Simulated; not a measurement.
# The complex Be_Al-H in AlN (P6_3mc) at charge 0, part 2 of 3

One charge state (0) of a complex in AlN (P6_3mc), run in a cell of 96 host atoms with 1 Be put on a site of the host and 1 H added.

Plane-wave PAW DFT, PBE; relaxation and single points of a defect supercell.

So far. Step 2 (Relaxing the atoms, PBE): Neighbours of the added atoms: H97: N82 1.02, Be77 1.76, Al73 2.33 Å.

## (3) Levels and charges at this geometry

Level of this step: plane-wave PAW DFT, PBE; single point of a neutral defect supercell on the structure relaxed with PBE.

This run also reports how far each state near the gap is spread.

File q0.point/input.yaml:

```yaml
crystal:
  checkpoint: "../q0.relax_smeared.run"
  host: checkpoint
basis:
  ecutwfc: 420
  xc_grid: 2
hamiltonian:
  xc: pbe
kpoints:
  mp_grid: { grid: [1, 1, 1] }
scf:
  occupations: { method: fermi_dirac, width: 0.01 }
  max_iter: 80
output:
  forces: true
  eigenvalues: true
  charged_corrections:
    epsilon: [4.48, 4.48, 4.7]
    static_epsilon: [8.29, 8.29, 9.84]
    defect_position: [0.666667, 0.666667, 0.500109]
  eigenstates: { localisation: true }
  populations: true
  band_densities: [{ bands: [v1, v1] }, { bands: [c1, c1] }]
  write_density: true
  write_potential: true
  volumetric_format: npy
  elf: true
checkpoint:
  read: "../q0.relax_smeared.run"
  write: "../q0.point.run"
  compress: false
  write_wavefunctions: false
  write_every: 100000
```

Run with:

```bash
dft run input.yaml --threads 4 --pin off --max-ram 9420MiB --backend cpu --events-out ev --progress --plain --runs-dir out
```

Numbers of over 12 decimals in the logs are rounded to 6 here.

The program printed:

```text
[...]
crystal.checkpoint: the structure is that of <dir>, a `relax` run, at its step 8: its result, under pbe at a charge of 0 e; 97 atoms read, 0 with a starting moment; crystal.structure_sha256 for this input is
[...]
Crystal: 97 atoms, lattice volume = 1021.939 Å³
Basis set: ecut = 420 eV, 20001 PW (Γ), exchange–correlation on 150×150×144 points (8 copies of the dense FFT grid, shifted against one another)
Bands: 289, of which v1, the nominal top of the filled ones, is band 192 counted from 1 (191 counted from 0)
Symmetry: 1 space group operations
[...]
k-points: 1
[...]
SCF iter   1: F=—  HF=-43933.385363 eV  |F-HF|=—  |Δ(HF+E_count)|=         —  Δρ=2.35e-6  dr2=4.70e-8  ethr=3.87e-11  ⟨swp⟩=4.0  Hψ=673  notcnv=0
[...]
SCF iter   2: F=-43933.385363 eV  HF=-43933.385363 eV  |F-HF|=2.59e-9  |Δ(HF+E_count)|=   3.92e-9  Δρ=1.33e-6  dr2=1.54e-8  ethr=1.22e-11  ⟨swp⟩=7.0  Hψ=1206  notcnv=0
SCF 1 converged in 2 iterations: F = -43933.385363 eV  dr2 = 1.54e-8
[...]
SCF converged after 2 iterations
Free energy (F): -43933.385363 eV
[...]
Internal energy: -43933.385363 eV  (E = F + TS)
E sigma→0 (E₀):  -43933.385363 eV
Fermi energy:    8.903781 eV
[...]
--- Forces (eV/Å), atoms counted from 1 ---
  atom   1  Al    -0.00021330    -0.00009004     0.00004601
  atom   2  Al     0.00035780     0.00010034     0.00001667
  [... 49 atoms left out ...]
  atom  52  Al     0.00054538    -0.00204218    -0.00003146
  [... 21 atoms left out ...]
  atom  74  Al     0.00037110     0.00010977    -0.00147739
  atom  75  Al    -0.00006528     0.00064460    -0.00121989
  [... 1 atom left out ...]
  atom  77  Be    -0.00073451     0.00000615     0.00248811
  [... 4 atoms left out ...]
  atom  82  N      0.00197416     0.00100782     0.00091667
  atom  83  N      0.00076356     0.00012816    -0.00033509
  atom  84  N      0.00064223     0.00023926    -0.00119937
  atom  85  Al     0.00154802     0.00090367    -0.00084144
  [... 6 atoms left out ...]
  atom  92  N      0.00052322    -0.00056325     0.00105520
  [... 4 atoms left out ...]
  atom  97  H     -0.00055044    -0.00007885    -0.00011354
  max |Σ_I F_I| component: 7.64e-4 eV/Å
--- Band table (eV) ---
[...]
--- Löwdin populations: 97 sites ---
  site symbol       q [e]
     0     Al      1.9112
     1     Al      1.9093
  [... 49 atoms left out ...]
    51     Al      1.9193
  [... 21 atoms left out ...]
    73     Al      1.9246
    74     Al      1.9246
  [... 1 atom left out ...]
    76     Be      0.4418
  [... 4 atoms left out ...]
    81      N      5.9155
    82      N      6.1668
    83      N      6.1668
    84     Al      1.9209
  [... 6 atoms left out ...]
    91      N      6.1756
  [... 4 atoms left out ...]
    96      H      0.7808
  spilling = 0.008366 (of n_electrons = 384.000000)
--- Band densities, each state counted as filled ---
  window                                       electrons  max residual (eV)  cut levels
  bands: [v1, v1]                               2.000000             2.7e-9           0
  bands: [c1, c1]                               2.000000             1.6e-5           0
```

The job ended after 7.4 s (4 threads of Arm Neoverse V1, shared host; peak memory 1.1 GiB; 27 s of CPU time).

From eigenstates.tsv, first k-point; energies on the run's zero. The participation number counts the atoms that a state is spread over, of 97; bands count from 0.

```csv
spin,band,energy (eV),occupation,participation,largest share on,share
both,186,6.375,2.00,34.5,N92,0.06
both,187,6.397,2.00,29.0,N83,0.10
both,188,6.430,2.00,31.6,N92,0.12
both,189,6.672,2.00,60.0,N32,0.02
both,190,6.694,2.00,58.8,N92,0.03
both,191,6.893,2.00,59.4,N84,0.03
both,192,10.915,0.00,95.8,N94,0.01
both,193,11.618,0.00,22.6,Be77,0.17
both,194,11.951,0.00,86.0,Al29,0.02
both,195,11.995,0.00,72.3,Al5,0.03
both,196,12.095,0.00,75.8,Al74,0.02
```

Under PBE at the zone centre alone, the highest filled state is spread over 59 of 97 atoms, and the lowest empty one, 4.02 eV above it, is spread over 96 of 97 atoms.

Valence electrons by atom (Löwdin), nearest atoms first, with the excess over far atoms of the same element, which can also hold differences between inequivalent host sites (the log counts sites from 0):

```csv
atom,distance from the centre (Å),electrons,excess
Be77,0.62,0.442,-
H97,1.14,0.781,-
N83,1.82,6.167,0.140
N84,1.83,6.167,0.140
N92,1.86,6.176,0.148
N82,2.16,5.916,-0.112
Al85,3.02,1.921,0.011
Al74,3.03,1.925,0.015
```

Smooth density of the highest filled band in the ac plane at fractional y = 0.667, through the centre, with atoms of Al and N and Be and H within 0.45 Å of it.

Values in units of 1e-2 Å⁻³, 13 rows by 16 columns, each cell a mean:
```
2.9 0.1 0.0 0.0 0.0 0.0 0.0 1.0 2.3 0.1 0.0 0.0 0.0 0.0 0.0 1.3
2.4 0.2 0.0 0.0 0.0 0.0 0.1 1.3 2.0 0.1 0.0 0.0 0.0 0.0 0.1 1.4
0.2 0.1 0.3 0.2 0.0 0.0 0.0 0.1 0.2 0.1 0.4 0.3 0.1 0.0 0.0 0.1
0.0 0.1 1.9 1.0 0.0 0.0 0.0 0.0 0.0 0.1 2.4 1.8 0.1 0.0 0.0 0.0
0.0 0.1 2.2 1.2 0.0 0.0 0.0 0.0 0.0 0.2 3.2 2.1 0.1 0.0 0.0 0.0
0.2 0.1 0.4 0.3 0.0 0.0 0.0 0.1 0.0 0.1 0.6 0.6 0.1 0.0 0.0 0.2
2.1 0.1 0.0 0.0 0.0 0.0 0.1 1.2 0.5 0.0 0.0 0.1 0.1 0.0 0.1 1.7
3.0 0.3 0.0 0.0 0.0 0.0 0.1 1.5 0.8 0.0 0.0 0.0 0.0 0.0 0.0 1.0
0.9 0.1 0.1 0.0 0.0 0.0 0.0 0.6 0.4 0.0 0.1 0.0 0.0 0.0 0.0 0.4
0.0 0.2 1.5 0.8 0.1 0.0 0.0 0.0 0.0 0.2 1.7 1.0 0.1 0.0 0.0 0.0
0.0 0.1 2.3 1.1 0.0 0.0 0.0 0.0 0.0 0.2 2.9 1.0 0.0 0.0 0.0 0.0
0.0 0.1 1.2 0.8 0.1 0.0 0.0 0.0 0.0 0.2 1.5 0.7 0.0 0.0 0.0 0.0
1.1 0.2 0.1 0.0 0.0 0.0 0.0 0.5 0.7 0.1 0.1 0.0 0.0 0.0 0.1 0.7
```
Columns run along a (10.8 Å), rows up along c (10.0 Å). Atoms in or near the plane, at fractional coordinates: Al at (0.00, 0.25), Al at (0.17, 0.50), N at (0.17, 0.19), N at (0.00, 0.44), Al at (0.00, 0.75), Al at (0.17, 0.00), N at (0.17, 0.69), N at (0.00, 0.94), Al at (0.50, 0.24), Be at (0.72, 0.52), N at (0.66, 0.19), N at (0.48, 0.43), Al at (0.50, 0.75), Al at (0.67, 0.00) and more.

Smooth density of the lowest empty band in the ac plane at fractional y = 0.667, through the centre, with atoms of Al and N and Be and H within 0.45 Å of it.

Ten steps, logarithmic in the rise over the least value, from '0' (0.02 × 1e-2 Å⁻³) to '9' (2.33 × 1e-2 Å⁻³), each cell a mean:
```
973123344554158983122344454158
984144444443069984244444443169
751344444444136751345444454226
113444445555421113444445555421
234321235555543344321245665543
232145314555543332145414555543
220589732444443320599833555443
431699831444445541699732454444
541367513454455552266514555545
443101135555555554210035666554
113322456655432345543136666542
641222455554224424665225666415
973133455443169963665324554258
973245554431269972555333443169
751455554442046742454433444236
113445555554201123443345555420
234321245555432344311245665543
222256314555432232255324555542
220689732454433220699723554433
431699832444444430699732444444
541367513555555542377513554445
443211245565555543211135555544
123332456666542223322355665531
531222355665414531222355555314
```
Columns run along a (10.8 Å), rows up along c (10.0 Å). Atoms in or near the plane, at fractional coordinates: Al at (0.00, 0.25), Al at (0.17, 0.50), N at (0.17, 0.19), N at (0.00, 0.44), Al at (0.00, 0.75), Al at (0.17, 0.00), N at (0.17, 0.69), N at (0.00, 0.94), Al at (0.50, 0.24), Be at (0.72, 0.52), N at (0.66, 0.19), N at (0.48, 0.43), Al at (0.50, 0.75), Al at (0.67, 0.00) and more.

Electrostatic potential energy in the ac plane at fractional y = 0.667, through the centre, with atoms of Al and N and Be and H within 0.45 Å of it. With pseudopotentials it is smooth inside the atoms' cores, unlike the true potential.

Ten even steps from '_' (-44 eV) to '@' (11 eV), each cell a mean:
```
__--##**####**##@@@@@@@@@@##::__--##**####**##@@@@@@@@@@##..
__::%%##****##%%@@@@@@@@@@**____::%%##****##%%@@@@@@@@@@**__
==##@@@@%%%%@@@@@@@@@@@@@@%%++--**@@@@%%%%@@@@@@@@@@@@@@%%++
##%%@@@@@@@@@@@@@@@@@@@@@@@@%%##%%@@@@@@@@@@@@@@@@@@@@@@%%##
##**##@@@@@@@@@@@@@@@@@@%%##******##@@@@@@@@@@@@@@@@@@%%##**
%%####%%%%##%%@@@@@@@@@@%%**##%%##**%%%%%%%%@@@@@@@@@@%%**##
##**##**::__==%%@@@@@@@@%%**##%%##**##--..--%%@@@@@@@@%%**##
**##%%**____::%%@@@@@@@@@@##******%%##..__..##@@@@@@@@@@%%**
%%@@@@%%++==##@@@@@@@@@@@@@@%%%%%%@@@@++--++%%@@@@@@@@@@@@%%
@@@@@@%%%%##%%@@@@@@@@@@@@@@@@@@@@@@@@@@%%####%%@@@@@@@@@@@@
@@@@%%##******##@@@@@@@@@@@@@@@@@@@@@@%%++::--**%%@@@@@@@@@@
##%%%%**##%%##**%%@@@@@@@@@@%%%%%%%%%%%%==....++%%@@@@@@@@%%
__--##**####**##@@@@@@@@%%==..--==..##%%##++++%%@@@@@@@@##::
__::%%##****##%%@@@@@@@@%%..____==++%%@@@@@@@@@@@@@@@@@@**__
==##@@@@%%%%@@@@@@@@@@@@@@++::==%%@@@@@@@@@@@@@@@@@@@@@@%%++
##%%@@@@@@@@@@@@@@@@@@@@@@%%##%%%%@@@@@@@@@@@@@@@@@@@@@@%%%%
****##@@@@@@@@@@@@@@@@@@%%##******%%@@@@@@@@@@@@@@@@@@%%##**
%%####%%%%##%%@@@@@@@@@@##**##%%**##%%####%%@@@@@@@@@@%%**%%
##**##**::__==%%@@@@@@@@##**##%%**##**..__==@@@@@@@@@@%%**##
**##%%**____::%%@@@@@@@@%%##******%%++____--%%@@@@@@@@@@##**
%%@@@@%%++==##@@@@@@@@@@@@@@%%%%%%@@%%++==##@@@@@@@@@@@@@@%%
@@@@@@%%####%%@@@@@@@@@@@@@@@@@@@@@@%%####%%@@@@@@@@@@@@@@@@
@@@@%%##******##@@@@@@@@@@@@@@@@@@%%##******##@@@@@@@@@@@@@@
##%%%%**##%%##**%%@@@@@@@@@@%%##%%%%**%%%%##**%%@@@@@@@@@@%%
```
Columns run along a (10.8 Å; values clipped at the 3rd and 97th percentile), rows up along c (10.0 Å). Atoms in or near the plane, at fractional coordinates: Al at (0.00, 0.25), Al at (0.17, 0.50), N at (0.17, 0.19), N at (0.00, 0.44), Al at (0.00, 0.75), Al at (0.17, 0.00), N at (0.17, 0.69), N at (0.00, 0.94), Al at (0.50, 0.24), Be at (0.72, 0.52), N at (0.66, 0.19), N at (0.48, 0.43), Al at (0.50, 0.75), Al at (0.67, 0.00) and more.

[end of part 2 of 3]

[Logs are printed without paths, hosts, clocks, repeated set-up lines and the standing remarks that a program may print on its own settings, such as how far it seeks lower states.]

[Hosts, paths, dates, database ids (printed as entryN), source tags and the programs' standing remarks are cut or masked in the printed files.]

[A defect's name tells the site on which it was built; relaxed atoms can leave that site.]

[For some hosts the program warned that the k-mesh of the response run may be too coarse for force constants and the static dielectric constant; such warnings are not shown here.]
